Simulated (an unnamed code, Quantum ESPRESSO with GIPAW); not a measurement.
# ScF3: reducing one 19F shielding tensor by hand

A GIPAW calculation (PBE, plane-wave PAW, Quantum ESPRESSO with GIPAW in a patched development version; no macroscopic shape term) gives this shielding tensor, in ppm and Cartesian axes, for one F site of ScF3 (atom 2; bound to Sc2; site symmetry 4/mmm):

```
    -59.80        0.00        0.00
      0.00      -59.80        0.00
      0.00        0.00      392.70
```

The cell is the Pm-3m form of a database entry, static and at 0 K.

**Task.** Find the isotropic shielding, the principal values, span and skew, and the reduced anisotropy and asymmetry.

1. The isotropic value is a third of the trace: (-59.80 − 59.80 + 392.70) / 3 = 91.0 ppm.

2. Line positions depend to first order on the symmetric part alone, (σ + σᵀ)/2, which here differs from the tensor by rounding at most. Less the isotropic value it is

```
   -150.83        0.00        0.00
      0.00     -150.83        0.00
      0.00        0.00      301.67
```

3. For this traceless matrix D, let p = tr(D²)/6 = 22751 and q = det(D)/2 = 3431563. With φ = arccos(q / p^(3/2)) / 3 = 0.00°, the eigenvalues are 2√p cos(φ + 120°·m): 301.7, -150.8 and -150.8. So σ11 = -59.8, σ22 = -59.8 and σ33 = 392.7 ppm.

4. Span Ω = σ33 − σ11 = 452.5 ppm. Skew κ = 3(σ_iso − σ22)/Ω = 1.00.

5. In the Haeberlen order, zz is the value farthest from σ_iso (392.7), yy the nearest (-59.8). The reduced anisotropy is σ_zz − σ_iso = 301.7 ppm and η = (σ_yy − σ_xx)/(σ_zz − σ_iso) = 0.00. η = 0 and κ = ±1 follow from the axis through the site.

6. From the shielding alone, a static powder pattern of a rigid site is 452.5 ppm wide, with its peak 452.5 ppm from the most shielded edge; dipolar couplings among these abundant spins would blur it.

Wall times in the study that this comes from, which may hold more runs than are used here (PBE, ScF3, 4 atoms, k-mesh 4×4×4, cutoff 60 Ry), all on 2 MPI ranks of Arm Neoverse N1, shared host:

| program | run | wall time |
| --- | --- | --- |
| Quantum ESPRESSO's pw.x | SCF | 66 s |
| Quantum ESPRESSO's gipaw.x | NMR shieldings | 3.5 min |

Each time is that of one step. Some steps read the files of earlier runs, which need not all be listed here.

[Banner, clock, file and message-heading lines were taken out of the pw.x and gipaw.x logs.]

[Logs are printed without paths, hosts, clocks, repeated set-up lines and the standing remarks that a program may print on its own settings, such as how far it seeks lower states.]

[Hosts, paths, dates, database ids (printed as entryN), source tags and the programs' standing remarks are cut or masked in the printed files.]

[This study's Quantum ESPRESSO runs used a patched development version (8.0dev).]
